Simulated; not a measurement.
# Al (Fm-3m): ballistic conductance, part 3 of 3

Aim: how many channels does Al (Fm-3m) offer at the Fermi level, and how does that depend on direction?

unnamed code; plane-wave DFT, PBE, PAW files; ballistic transport by layer matching (Landauer), zero bias.

So far. Step 6 (Current along the normal of (210)): The ballistic conductance of the lead is 1.5e15 S/m², 1.5 % over the 1.5e15 S/m² of the last finished run, within the error estimates, leads' steps apart, of 3.1 and 3.6 %.

## 9. Transmission mesh of span 40 Å

This rung of the mesh ladder takes 18×18 points.

The input, input.yaml:

```yaml
crystal:
  lattice:
    - [2.862347037, 0.0, 0.0]
    - [-1.4311735185, 2.4788652485, 0.0]
    - [0.0, 0.0, 7.0112897075]
  atoms:
    - { symbol: Al, position: [0.0, 0.0, 0.0] }
    - { symbol: Al, position: [0.3333333333, 0.6666666667, 0.3333333333] }
    - { symbol: Al, position: [0.6666666667, 0.3333333333, 0.6666666667] }
hamiltonian:
  xc: pbe
scf:
  occupations: { method: methfessel_paxton, width: 0.1 }
kpoints:
  mp_grid: { grid: [16, 16, 6] }
output:
  transmission:
    leads: [[0, 0]]
    kmesh: [18, 18]
    e_range: [-0.27, 0.27]
    de: 0.036
```

The run is started by

```
$ dft run input.yaml --threads 4 --pin off --max-ram 14336MiB --backend cpu --events-out ev --progress --plain --runs-dir out
```

Numbers of over 12 decimals in the logs are rounded to 6 here.

Log:

```text
[...]
Crystal: 3 atoms, lattice volume = 49.748 Å³
Basis set: ecut = 420 eV, 995 PW (Γ)
Bands: 9, of which v1, the nominal top of the filled ones, is band 5 counted from 1 (4 counted from 0)
Symmetry: 36 space group operations
[...]
k-points: 162 of 1536
[...]
SCF iter   1: F=—  HF=-1612.516650 eV  |F-HF|=—  |Δ(HF+E_count)|=         —  Δρ=4.57e-4  dr2=2.83e-5  ethr=1.77e-3  ⟨swp⟩=5.6  Hψ=11351  notcnv=0
[...]
SCF iter   4: F=-1612.516787 eV  HF=-1612.516787 eV  |F-HF|=9.78e-11  |Δ(HF+E_count)|=   3.34e-8  S|Δr|=    0.00e0  Δρ=6.38e-6  dr2=1.21e-8  ethr=1.11e-9  ⟨swp⟩=3.4  Hψ=5019  notcnv=0
SCF 1 converged in 4 iterations: F = -1612.516787 eV  dr2 = 1.21e-8
[...]
transmission: 36 of 333 steps passed
transmission: 72 of 333 steps passed
[...]
transmission: 333 of 333 steps passed
SCF converged after 4 iterations
[...]
Free energy (F): -1612.516787 eV
[...]
Internal energy: -1612.516743 eV  (E = F + TS)
E sigma→0 (E₀):  -1612.516776 eV
Entropy (-TS):   -0.000044 eV (-0.015 meV/atom)
Fermi energy:    7.911683 eV
[...]
--- Band table (eV; the first three rows and the last of 162) ---
[...]
--- Transmission ---
  basis      : 61 plane waves across, 9 finite elements along
  points     : 37, standing for a mesh of 18 x 18
[...]
crystal 0  : Al3, at the sites [0, 0], period 7.0113 Å: whole cells are its period
[...]
filled         : 30.1 meV over the level at which it is neutral
    channels       : 1.373457e0 a spin
[...]
slowest decay  : 0.0945 /Å at (0.3333, 0.3333)
```

Wall time 7.7 s (4 threads of Arm Neoverse V1, shared host); peak memory 0.34 GiB; 27 s of CPU time.

The run finished with changed settings (output.transmission.kmesh = [18, 18]); it serves as a test.

## 10. Transmission mesh of span 130 Å: output.transmission.kmesh = [54, 54]

This rung of the mesh ladder takes 54×54 points.

input.yaml: that of step 9 with these lines changed.

```diff
@@ -18,3 +18,3 @@
     leads: [[0, 0]]
-    kmesh: [18, 18]
+    kmesh: [54, 54]
     e_range: [-0.27, 0.27]
```

Log:

```text
[...]
Crystal: 3 atoms, lattice volume = 49.748 Å³
Basis set: ecut = 420 eV, 995 PW (Γ)
Bands: 9, of which v1, the nominal top of the filled ones, is band 5 counted from 1 (4 counted from 0)
Symmetry: 36 space group operations
[...]
k-points: 162 of 1536
[...]
SCF iter   1: F=—  HF=-1612.516650 eV  |F-HF|=—  |Δ(HF+E_count)|=         —  Δρ=4.57e-4  dr2=2.83e-5  ethr=1.77e-3  ⟨swp⟩=5.6  Hψ=11351  notcnv=0
[...]
SCF iter   4: F=-1612.516787 eV  HF=-1612.516787 eV  |F-HF|=9.78e-11  |Δ(HF+E_count)|=   3.34e-8  S|Δr|=    0.00e0  Δρ=6.38e-6  dr2=1.21e-8  ethr=1.11e-9  ⟨swp⟩=3.4  Hψ=5019  notcnv=0
SCF 1 converged in 4 iterations: F = -1612.516787 eV  dr2 = 1.21e-8
[...]
transmission: 252 of 2439 steps passed
transmission: 495 of 2439 steps passed
[...]
transmission: 2439 of 2439 steps passed
SCF converged after 4 iterations
[...]
Free energy (F): -1612.516787 eV
[...]
Internal energy: -1612.516743 eV  (E = F + TS)
E sigma→0 (E₀):  -1612.516776 eV
Entropy (-TS):   -0.000044 eV (-0.015 meV/atom)
Fermi energy:    7.911683 eV
[...]
--- Band table (eV; the first three rows and the last of 162) ---
[...]
--- Transmission ---
  basis      : 61 plane waves across, 9 finite elements along
  points     : 271, standing for a mesh of 54 x 54
[...]
crystal 0  : Al3, at the sites [0, 0], period 7.0113 Å: whole cells are its period
[...]
filled         : 10.8 meV over the level at which it is neutral
    channels       : 1.358368e0 a spin
[...]
slowest decay  : 0.0328 /Å at (0.3148, 0.2963)
```

Run time: 49 s. Hardware: 4 threads; peak memory 0.34 GiB.

Numbers from this step:

```yaml
free_energy: -1612.5168 eV
fermi_energy: 7.912 eV
cell_area: 7.095 Å²
ballistic_conductance_of_the_lead: 1.48e15 S/m²
estimated_errors_of_the_lead_s_conductance: 0, 1.3, 0.4 % (band edges, k-mesh, distance from neutral)
lead_conductance_per_cell: 1.354 G₀
```

Per spin. Table of open channels, zone mean, lead by energy, zero at the Fermi level:

| energy (eV) | open channels, zone mean, lead |
| --- | --- |
| -0.270 | 1.28 |
| -0.234 | 1.29 |
| -0.198 | 1.29 |
| -0.162 | 1.29 |
| -0.126 | 1.30 |
| -0.090 | 1.31 |
| -0.054 | 1.33 |
| -0.018 | 1.35 |
| 0.018 | 1.36 |
| 0.054 | 1.38 |
| 0.090 | 1.38 |
| 0.126 | 1.39 |
| 0.162 | 1.40 |
| 0.198 | 1.41 |
| 0.234 | 1.42 |
| 0.270 | 1.42 |

Open channels over k1 and k2. At -0.0180 eV from the Fermi level (the log's summary may quote the solved energy on the other side of it).

Values, 12 rows by 16 columns, each cell a mean:
```
1.81 1.40 1.77 1.59 1.06 1.39 1.68 1.69 1.69 1.95 2.00 2.00 1.39 1.92 2.03 2.00
1.46 1.98 1.78 1.09 1.00 1.00 1.09 1.47 1.82 1.77 1.72 2.10 0.88 0.47 1.65 2.00
1.51 1.33 1.02 1.00 1.00 1.00 1.00 1.00 1.00 1.18 1.42 1.52 1.17 0.80 0.84 1.59
1.40 1.00 1.00 1.00 1.00 1.00 1.00 1.00 1.00 1.00 1.00 1.00 1.39 1.86 2.14 1.97
1.60 1.54 1.01 1.00 1.00 1.00 1.00 1.00 1.00 1.00 1.00 1.00 1.12 1.77 1.82 2.00
1.73 1.81 1.34 1.00 1.00 1.00 1.00 1.00 1.00 1.00 1.00 1.00 1.00 1.57 1.68 1.86
2.00 1.60 1.88 1.09 1.00 1.00 1.00 1.00 1.00 1.00 1.00 1.00 1.00 1.03 1.84 1.57
1.87 1.98 1.66 1.46 1.00 1.00 1.00 1.00 1.00 1.00 1.00 1.00 1.00 1.00 1.14 1.65
1.70 2.06 1.84 1.63 1.00 1.00 1.00 1.00 1.00 1.00 1.00 1.00 1.00 1.00 1.00 1.13
1.61 1.14 0.42 0.76 1.76 1.48 1.49 1.18 1.00 1.00 1.00 1.00 1.00 1.02 1.44 1.67
1.93 2.07 1.15 0.67 1.92 1.93 1.74 1.75 1.79 1.39 1.04 1.00 1.03 1.77 1.98 1.46
2.00 2.00 1.86 1.58 1.77 1.80 2.00 1.93 1.68 1.71 1.56 1.26 1.39 1.65 1.52 1.81
```
Columns: k1 (b1) from -0.5 to 0.481; rows upwards: k2 (b2) from -0.5 to 0.481.

## 11. Conductance against the mesh

This step: plane-wave DFT, PBE, PAW files; ballistic transport by layer matching (Landauer), zero bias; conductance against the mesh across the current.

The ballistic conductance of the lead by span of the mesh:

| span of the mesh (Å) | ballistic conductance of the lead (S/m²) |
| --- | --- |
| 20.0 | 1.5e15 |
| 40.0 | 1.5e15 |
| 80.0 | 1.5e15 |
| 130.0 | 1.5e15 |

## 12. What came out

| Quantity | Value |
| --- | --- |
| Sharvin conductance along the normal of (100) | 1.5e15 S/m² |
| Sharvin conductance along the normal of (110) | 1.5e15 S/m² |
| Sharvin conductance along the normal of (111) | 1.5e15 S/m² |
| Sharvin conductance along the normal of (210) | 1.5e15 S/m² |
| DOS at the Fermi level per atom | 0.410 states/eV an atom |
| r.m.s. Fermi speed | 1.5e6 m/s |
| resistivity × relaxation time | 3.2e-22 Ω m s |

Al (Fm-3m) conducts ballistically at 1.5 to 1.5×10¹⁵ S/m², above copper's free-electron value, G0 k_F²/4π = 1.14×10¹⁵ S/m² for k_F = 1.36 Å⁻¹. The mean over these directions is 1.5×10¹⁵ S/m²; for a spherical Fermi surface 3/(4 G/A) would give ρλ = 5.0×10⁻¹⁶ Ω m², and narrow wires want a small ρλ. The best direction conducts 4.6 % more than the worst; with an error estimate of up to 5.9 % on each value, that isn't resolved. With the measured resistivity, 2.733 µΩ cm at 300 K (CRC Handbook of Chemistry and Physics, 84th ed., 2003, Electrical Resistivity of Pure Metals), ρτ gives a relaxation time of 12 fs and a mean free path near 18 nm. A ballistic conductance counts channels; it says nothing of how often electrons scatter.

[Logs are printed without paths, hosts, clocks, repeated set-up lines and the standing remarks that a program may print on its own settings, such as how far it seeks lower states.]

[Hosts, paths, dates, database ids (printed as entryN), source tags and the programs' standing remarks are cut or masked in the printed files.]
